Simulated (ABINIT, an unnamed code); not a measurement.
# GaSe (P6_3/mmc): modes at Γ and the response to a field

Which modes does GaSe (P6_3/mmc) have at the zone centre?

Main program and level: ABINIT 10.8.3; DFT LDA, scalar-relativistic, plane waves, HGH norm-conserving pseudopotentials.

This is a report of a sequence of runs, with most program output left out.

The database entry behind the starting cell differs from later determinations by our own check (a about 0.4 % short), so it need not match the best structure at ambient conditions.

### 1. The starting structure

Symmetry: P6_3/mmc, No. 194, hexagonal system. The conventional cell has a = 3.717 Å, b = 3.717 Å, c = 15.700 Å, α = 90.00°, β = 90.00°, γ = 120.00°. Ga has 1 Ga at 2.40 Å and 3 Se at 2.44 Å nearest. Nearest to Se lie 3 Ga at 2.44 Å. Farther neighbours and most contacts between anions are not listed.

Structure file:

```
Ga Se
1.0
     3.71687    0.00000    0.00000
    -1.85844    3.21891    0.00000
     0.00000    0.00000   15.69959
Ga Se
4 4
Direct
  0.33333 0.66667 0.17345
  0.66667 0.33333 0.67345
  0.33333 0.66667 0.32655
  0.66667 0.33333 0.82655
  0.33333 0.66667 0.59967
  0.66667 0.33333 0.09967
  0.33333 0.66667 0.90033
  0.66667 0.33333 0.40033
```

### 2. Relaxation

The harmonic expansion needs vanishing forces, and a free crystal bears no stress, so cell and atoms are brought to rest. Stress is more sensitive to the basis than forces are: the last 3 Ha under the cutoff are smoothed with ecutsm, and the cutoff is raised above that of the later runs.

The starting cell comes from a relaxation made beforehand in the unnamed code (LDA, PseudoDojo NC).

The input, relax.abi:

```
# relaxation
ionmov 2
optcell 2
dilatmx 1.08
ntime 40
tolmxf 1.0d-05
tolvrs 1.0d-14
prtwf 0
prtden 0
chksymtnons 0

# basis, mesh and filling
ecut 26.0
ecutsm 3.0
ixc 7
ngkpt 6 6 2
nshiftk 1
shiftk 0.0 0.0 0.0
istwfk *1
occopt 1
nband 18
nstep 100
diemac 9.0
prtebands 0
prtgsr 0
useylm 1

# cell and atoms
acell 3*1.0 Angstrom
rprim 
    3.716874007 0.0 0.0
    -1.858437004 3.218907313 0.0
    0.0 0.0 15.69958721
ntypat 2
znucl 31 34
natom 8
typat 1 1 1 1 2 2 2 2
xred 
    1/3 2/3 0.1734540858
    2/3 1/3 0.6734540858
    1/3 2/3 0.3265459142
    2/3 1/3 0.8265459142
    1/3 2/3 0.5996735581
    2/3 1/3 0.0996735581
    1/3 2/3 0.9003264419
    2/3 1/3 0.4003264419
pp_dirpath "./pseudo"
pseudos "Ga.hgh, Se.hgh"
```

Started as:

```
$ OMP_NUM_THREADS=1 mpirun -n 4 abinit relax.abi > relax.log
```

It took 11 min on 4 MPI ranks of Intel Xeon at 2.70GHz, shared host.

The steps of the relaxation:

| step | energy less that of the first step (eV) | largest force (eV/Å) | volume (Å³) |
| --- | --- | --- | --- |
| 1 | 0.0000 | 0.3026 | 187.83 |
| 2 | -0.0209 | 0.2319 | 186.50 |
| 3 | -0.0561 | 0.1435 | 181.40 |
| 4 | -0.0569 | 0.1092 | 181.53 |
| 5 | -0.0579 | 0.0206 | 181.49 |
| 6 | -0.0580 | 0.0205 | 181.43 |
| 7 | -0.0582 | 0.0194 | 181.32 |
| 8 | -0.0584 | 0.0196 | 181.31 |
| 9 | -0.0587 | 0.0222 | 181.46 |
| 10 | -0.0589 | 0.0248 | 181.71 |
| 11 | -0.0590 | 0.0255 | 181.95 |
| 12 | -0.0592 | 0.0235 | 182.20 |
| 13 | -0.0594 | 0.0193 | 182.53 |
| 14 | -0.0595 | 0.0148 | 182.78 |
| 15 | -0.0596 | 0.0051 | 182.81 |
| 16 | -0.0596 | 0.0006 | 182.74 |
| 17 | -0.0596 | 0.0001 | 182.72 |

| conventional cell, symmetrised | before | after | change |
| --- | --- | --- | --- |
| a (Å) | 3.717 | 3.673 | -1.2 % |
| b (Å) | 3.717 | 3.673 | -1.2 % |
| c (Å) | 15.700 | 15.637 | -0.4 % |
| volume (Å³/atom) | 23.48 | 22.84 | -2.7 % |

The atoms that moved most (Å, as changes of fractional coordinates times the final cell):

| atom | dx | dy | dz | length |
| --- | --- | --- | --- | --- |
| Se8 | 0.000 | 0.000 | -0.033 | 0.033 |
| Se5 | 0.000 | 0.000 | 0.033 | 0.033 |
| Se6 | 0.000 | 0.000 | 0.033 | 0.033 |
| Se7 | 0.000 | 0.000 | -0.033 | 0.033 |
| Ga3 | 0.000 | 0.000 | -0.020 | 0.020 |
| Ga4 | 0.000 | 0.000 | -0.020 | 0.020 |
| Ga2 | 0.000 | 0.000 | 0.020 | 0.020 |
| Ga1 | 0.000 | 0.000 | 0.020 | 0.020 |

The relaxed structure:

```cif
data_structure
_symmetry_space_group_name_H-M 'P 1'
_symmetry_Int_Tables_number 1
_cell_length_a 3.6733
_cell_length_b 3.6733
_cell_length_c 15.6366
_cell_angle_alpha 90.000
_cell_angle_beta 90.000
_cell_angle_gamma 120.000
_cell_volume 182.72
loop_
_atom_site_label
_atom_site_type_symbol
_atom_site_fract_x
_atom_site_fract_y
_atom_site_fract_z
_atom_site_occupancy
Ga1 Ga 0.33333 0.66667 0.17475 1
Ga2 Ga 0.66667 0.33333 0.67475 1
Ga3 Ga 0.33333 0.66667 0.32525 1
Ga4 Ga 0.66667 0.33333 0.82525 1
Se5 Se 0.33333 0.66667 0.60180 1
Se6 Se 0.66667 0.33333 0.10180 1
Se7 Se 0.33333 0.66667 0.89820 1
Se8 Se 0.66667 0.33333 0.39820 1
```

Numbers from this step:

* volume per atom: 22.84 Å³
* pressure: -9.29e-5 GPa

The volume changes by -2.7 % from the cell with which this run began.

### 3. Ground state

The response is built on these wavefunctions, so the potential is converged far more tightly than an energy would need. The mesh is shifted off Γ, since shifted meshes converge sums over the zone faster.

The input, gs.abi:

```
# ground state
tolvrs 1.0d-16
prtden 1
prtwf 1

# basis, mesh and filling
ecut 20.0
ixc 7
ngkpt 6 6 2
nshiftk 1
shiftk 0.0 0.0 0.5
istwfk *1
occopt 1
nband 18
nstep 100
diemac 9.0
prtebands 0
prtgsr 0
useylm 1

# cell and atoms
acell 3*1.0 Angstrom
rprim 
    3.673323943 0.0 0.0
    -1.836661972 3.181191851 0.0
    0.0 0.0 15.6365625
ntypat 2
znucl 31 34
natom 8
typat 1 1 1 1 2 2 2 2
xred 
    1/3 2/3 0.1747530576
    2/3 1/3 0.6747530576
    1/3 2/3 0.3252469424
    2/3 1/3 0.8252469424
    1/3 2/3 0.6017967424
    2/3 1/3 0.1017967423
    1/3 2/3 0.8982032576
    2/3 1/3 0.3982032576
pp_dirpath "./pseudo"
pseudos "Ga.hgh, Se.hgh"
```

Started as:

```
$ OMP_NUM_THREADS=1 mpirun -n 4 abinit gs.abi > gs.log
```

Wall time 15 s (4 MPI ranks).

This step gave:

```
pressure : -0.9072 GPa
```

The cell stands at -0.91 GPa: the relaxation ran with a smoothed and higher cutoff and on another k mesh.

### 4. The gap at rest

Empty bands on the ground state's density check that the gap assumed so far is there in this cell.

The input, gap.abi:

```
# empty bands on the ground state's density
iscf -2
getden_filepath "gso_DEN"
tolwfr 1.0d-12
nbdbuf 2
prtwf 0

# basis, mesh and filling
ecut 20.0
ixc 7
ngkpt 6 6 2
nshiftk 1
shiftk 0.0 0.0 0.0
istwfk *1
occopt 1
nband 22
nstep 100
diemac 9.0
prtebands 0
prtgsr 0
useylm 1

# cell and atoms
acell 3*1.0 Angstrom
rprim 
    3.673323943 0.0 0.0
    -1.836661972 3.181191851 0.0
    0.0 0.0 15.6365625
ntypat 2
znucl 31 34
natom 8
typat 1 1 1 1 2 2 2 2
xred 
    1/3 2/3 0.1747530576
    2/3 1/3 0.6747530576
    1/3 2/3 0.3252469424
    2/3 1/3 0.8252469424
    1/3 2/3 0.6017967424
    2/3 1/3 0.1017967423
    1/3 2/3 0.8982032576
    2/3 1/3 0.3982032576
pp_dirpath "./pseudo"
pseudos "Ga.hgh, Se.hgh"
```

Started as:

```
$ OMP_NUM_THREADS=1 mpirun -n 4 abinit gap.abi > gap.log
```

Elapsed: 16 s, on 4 MPI ranks; 63 s of CPU time.

This step gave:

```yaml
gap_on_the_k_mesh: 1.094 eV
```

In this cell the gap on the mesh is 1.1 eV, indirect (smallest direct 1.2 eV), so fixed occupations hold.

### 5. Linear response at Γ

The derivative of the wavefunctions by k comes first, since the response to a field is built on it; then the field and the displacements that symmetry doesn't supply are solved at q = 0.

It reads the wavefunctions written in step 3.

The input, dfpt_gamma.abi:

```
ndtset 2

# common to the responses
getwfk_filepath "gso_WFK"
kptopt 2
nqpt 1
qpt 0.0 0.0 0.0
asr 0
chneut 0

# d/dk
rfelfd1 2
rfdir1 1 1 1
iscf1 -3
tolwfr1 1.0d-20

# displacements, field
rfphon2 1
rfatpol2 1 8
rfdir2 1 1 1
rfelfd2 3
getddk2 1
tolvrs2 1.0d-10
prtwf2 0

# basis, mesh and filling
ecut 20.0
ixc 7
ngkpt 6 6 2
nshiftk 1
shiftk 0.0 0.0 0.5
istwfk *1
occopt 1
nband 18
nstep 100
diemac 9.0
prtebands 0
prtgsr 0
useylm 1

# cell and atoms
acell 3*1.0 Angstrom
rprim 
    3.673323943 0.0 0.0
    -1.836661972 3.181191851 0.0
    0.0 0.0 15.6365625
ntypat 2
znucl 31 34
natom 8
typat 1 1 1 1 2 2 2 2
xred 
    1/3 2/3 0.1747530576
    2/3 1/3 0.6747530576
    1/3 2/3 0.3252469424
    2/3 1/3 0.8252469424
    1/3 2/3 0.6017967424
    2/3 1/3 0.1017967423
    1/3 2/3 0.8982032576
    2/3 1/3 0.3982032576
pp_dirpath "./pseudo"
pseudos "Ga.hgh, Se.hgh"
```

Started as:

```
$ OMP_NUM_THREADS=1 mpirun -n 4 abinit dfpt_gamma.abi > dfpt_gamma.log
```

Elapsed: 6.6 min, on 4 MPI ranks.

Read from the output:

- miss of the charge sum rule: 0.8931 e
- largest acoustic frequency at the zone centre before the sum rule: 2.91 cm⁻¹
- highest optical zone-centre mode (no LO-TO term): 314.0 cm⁻¹
- lowest optical zone-centre mode: 18.21 cm⁻¹
- mean high-frequency dielectric constant: 8.076
- largest Born charge in size (third of the trace): 1.839 e

Born charge (rows field, columns displacement), before the sum rule (e), principal values of the symmetric part by kind of site:

| atom | atoms with these values | low | middle | high | mean |
| --- | --- | --- | --- | --- | --- |
| Ga1 | 4 | 0.89 | 2.10 | 2.10 | 1.69 |
| Se5 | 4 | -2.32 | -2.32 | -0.87 | -1.84 |

In full for Ga1:

```
2.10 0.00 0.00
0.00 2.10 0.00
0.00 0.00 0.89
```

High-frequency dielectric tensor:

```
8.93 0.00 0.00
0.00 8.93 0.00
0.00 0.00 6.38
```

The acoustic modes at Γ come out as far as 2.9 cm⁻¹ from zero, where they should vanish, a small numerical error; the Born charges miss their sum rule by 0.89 e, too much: mesh or cutoff is short for the field response.

### 6. Modes with the sum rule

anaddb reads the merged derivatives, imposes the acoustic sum rule and charge neutrality, and adds the LO-TO term along chosen directions.

The input, anaddb.abi:

```
ddb_filepath "gamma_DDB"
output_file "anaddb.abo"
outdata_prefix "anaddb"
asr 1
chneut 1
enunit 2
eivec 1
nph1l 1
qph1l 0.0 0.0 0.0 1.0
dieflag 1
nph2l 3
qph2l 
    1.0 0.0 0.0 0.0
    0.0 0.0 1.0 0.0
    1.0 1.0 1.0 0.0
```

The input, mrgddb.in:

```
gamma_DDB
merged
2
dfpt_gammao_DS2_DDB
gso_DDB
```

Started as:

```
$ mrgddb < mrgddb.in > mrgddb.log
$ OMP_NUM_THREADS=1 anaddb anaddb.abi > anaddb.log
```

Wall time 0.69 s (1 thread).

This step gave:

| Property | Result |
| --- | --- |
| lowest optical zone-centre mode | 17.97 cm⁻¹ |
| mean static dielectric constant | 10.28 |
| highest mode moved by the LO-TO term | 249.8 cm⁻¹ |

No LO-TO term; unit eigenvectors of the mass-weighted matrix, from anaddb's displacements. Modes at Γ, with each element's share of the kinetic energy:

| mode | frequency (cm⁻¹) | Ga % | Se % |
| --- | --- | --- | --- |
| 1 | 0.0 | 47 | 53 |
| 2 | 0.0 | 47 | 53 |
| 3 | 0.0 | 47 | 53 |
| 4 | 18.0 | 47 | 53 |
| 5 | 18.0 | 47 | 53 |
| 6 | 35.1 | 47 | 53 |
| 7 | 58.5 | 46 | 54 |
| 8 | 58.5 | 46 | 54 |
| 9 | 60.5 | 47 | 53 |
| 10 | 60.5 | 47 | 53 |
| 11 | 129.4 | 15 | 85 |
| 12 | 134.0 | 15 | 85 |
| 13 | 208.9 | 53 | 47 |
| 14 | 208.9 | 53 | 47 |
| 15 | 209.1 | 54 | 46 |
| 16 | 209.1 | 54 | 46 |
| 17 | 213.7 | 53 | 47 |
| 18 | 213.7 | 53 | 47 |
| 19 | 213.8 | 53 | 47 |
| 20 | 213.8 | 53 | 47 |
| 21 | 242.6 | 53 | 47 |
| 22 | 249.5 | 53 | 47 |
| 23 | 313.4 | 85 | 15 |
| 24 | 314.0 | 85 | 15 |

Displacements in mode 4 (18.0 cm⁻¹), the largest set to 1:
```
Ga1  0.05 -1.00  0.00
Ga2 -0.05  1.00  0.00
Ga3  0.05 -1.00  0.00
Ga4 -0.05  1.00  0.00
Se5 -0.05  0.99  0.00
Se6  0.05 -0.99  0.00
Se7 -0.05  0.99  0.00
Se8  0.05 -0.99  0.00
```

Displacements in mode 14 (208.9 cm⁻¹), the largest set to 1:
```
Ga1  1.00  0.87  0.00
Ga2  1.00  0.87  0.00
Ga3 -1.00 -0.87  0.00
Ga4 -1.00 -0.87  0.00
Se5 -0.88 -0.76  0.00
Se6 -0.88 -0.76  0.00
Se7  0.88  0.76  0.00
Se8  0.88  0.76  0.00
```

Static dielectric tensor (ions relaxed, fixed cell):

```
12.04  0.00  0.00
 0.00 12.04  0.00
 0.00  0.00  6.76
```

Before neutrality was imposed the Born charges missed it by 0.89 e, so ε₀, the LO modes and the intensities above are not converged in mesh or cutoff.

### 7. Summary of results

| Item | Value |
| --- | --- |
| space group after relaxation | P6_3/mmc |
| volume per atom | 22.8 Å³ |
| highest optical zone-centre mode (no LO-TO term) | 314.0 cm⁻¹ |
| lowest optical zone-centre mode | 18.0 cm⁻¹ |
| highest mode moved by the LO-TO term (probably not converged in the k mesh) | 249.8 cm⁻¹ |
| mean high-frequency dielectric constant (probably not converged in the k mesh) | 8.08 |
| largest Born charge in size (third of the trace) (probably not converged in the k mesh) | 1.84 e |
| mean static dielectric constant (probably not converged in the k mesh) | 10.3 |
| imaginary optical modes at the zone centre (no q mesh in this session) | none |

At the LDA level the optical modes of GaSe (P6_3/mmc) at the zone centre (no LO-TO term) run from 18 to 314 cm⁻¹. The base run prints -0.91 GPa, mostly the error of a finite basis; the relaxation, with a smoothed and higher cutoff, had brought the cell to rest. Along the directions run, the highest mode that the macroscopic field moves lies at 250 cm⁻¹. Lattice motion raises the mean dielectric constant from 8.076 to 10.28. The Born charges miss their sum rule by 0.89 e, a sign that the k mesh or the cutoff is short for the field response. ε∞, the Born charges and what follows from them are probably not converged in the k mesh. These are harmonic frequencies at zero temperature: anharmonic shifts and linewidths and thermal expansion are left out. The HGH files keep few electrons and have no core correction, which is cheap but rough for Ga.

[Host names and launcher messages were left out of these logs when they were recorded.]

[Logs are printed without paths, hosts, clocks, repeated set-up lines and the standing remarks that a program may print on its own settings, such as how far it seeks lower states.]

[Hosts, paths, dates, database ids (printed as entryN), source tags and the programs' standing remarks are cut or masked in the printed files.]
